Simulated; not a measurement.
## Li3BrO (Pm-3m): vibrational entropy S against temperature, fitted and tested on a withheld row

System: Li3BrO (Pm-3m), 3 Li, 1 Br and 1 O in the cell. Cell as run: a = 3.936, b = 3.936, c = 3.936 Å, angles 90.0, 90.0, 90.0°, 5 atoms. From the study “Li3BrO (Pm-3m): phonons and vibrational spectra”.

Method: DFT PBEsol, scalar-relativistic, plane waves, PAW; PAW set soft_1. Settings shared by all rows: cutoff 420 eV, 8×8×8 k-mesh, 4×4×4 q-mesh, fixed occupations, PAW set soft 1. Without the field, the optical modes at Γ span 164 to 470 cm⁻¹. With the macroscopic field of the longitudinal modes the top of the zone-centre spectrum lies at 580 cm⁻¹, against 470 cm⁻¹ without it. These are harmonic frequencies at zero temperature: anharmonic shifts, linewidths and thermal expansion are left out.

Harmonic thermodynamic functions per atom, from the density of states. Interpolated from a 4×4×4 q mesh.

The table, with one value held back:

```tsv
temperature (K)	vibrational entropy S (J/mol-atom/K)
0	0.00
50	1.46
100	5.54
200	14.65
300	22.39
400	28.62
500	33.72
600	38.01
700	?
800	44.92
900	47.78
1000	50.36
```

Q: What vibrational entropy S should the row at temperature = 700 K hold? Fit a suitable law to the other rows.

**Law.** At high temperature the harmonic entropy is S = 3R [ln(T/θ₀) + 1] + b/T², with kθ₀ the geometric mean of ħω, so S − 3R ln T is a straight line in 1/T² (3R = 24.943 J/(mol K), T in K). Only rows from 300 K up are used. In symbols, S − 3R ln T = c0 + c1 (10⁴/T²), with vibrational entropy S in J/mol-atom/K.

**Fit.** Least squares on 7 rows: the means are 0.0399084 for 10⁴/T² and -121.316 for S − 3R ln T; the sums about the means are Sxx = 0.00797109 and Sxy = 0.162885. So c1 = Sxy/Sxx = 20.4344 and c0 = -121.316 − c1 × 0.0399084 = -122.131.

```tsv
temperature (K)	10⁴/T²	S − 3R ln T	computed	fit	computed − fit
300	0.11111	-119.8817	22.39	22.411	-0.021
400	0.0625	-120.8275	28.62	28.594	0.026
500	0.04	-121.2935	33.72	33.700	0.020
600	0.027778	-121.5512	38.01	37.998	0.012
800	0.015625	-121.8169	44.92	44.925	-0.005
900	0.012346	-121.8949	47.78	47.796	-0.016
1000	0.01	-121.9429	50.36	50.376	-0.016
```

The intercept is 3R (1 − ln θ₀), so θ₀ = exp(1 − c0/3R) = 364 K, or 253 cm⁻¹.

**Prediction.** At temperature = 700 K, 10⁴/T² = 0.020408, the fit gives S − 3R ln T = -121.7140, so the law predicts 41.692 J/mol-atom/K. The computed value is 41.69 J/mol-atom/K, within one unit of its last digit of the prediction. The row lies between fitted rows, so this is an interpolation.

Measured cost: 5.7 min on 4 threads of Arm Neoverse V1, shared host (DFPT phonons, PBEsol, Li3BrO, 5 atoms, k-mesh 8×8×8, cutoff 420 eV, q-mesh 4×4×4).

[Logs are printed without paths, hosts, clocks, repeated set-up lines and the standing remarks that a program may print on its own settings, such as how far it seeks lower states.]

[Hosts, paths, dates, database ids (printed as entryN), source tags and the programs' standing remarks are cut or masked in the printed files.]
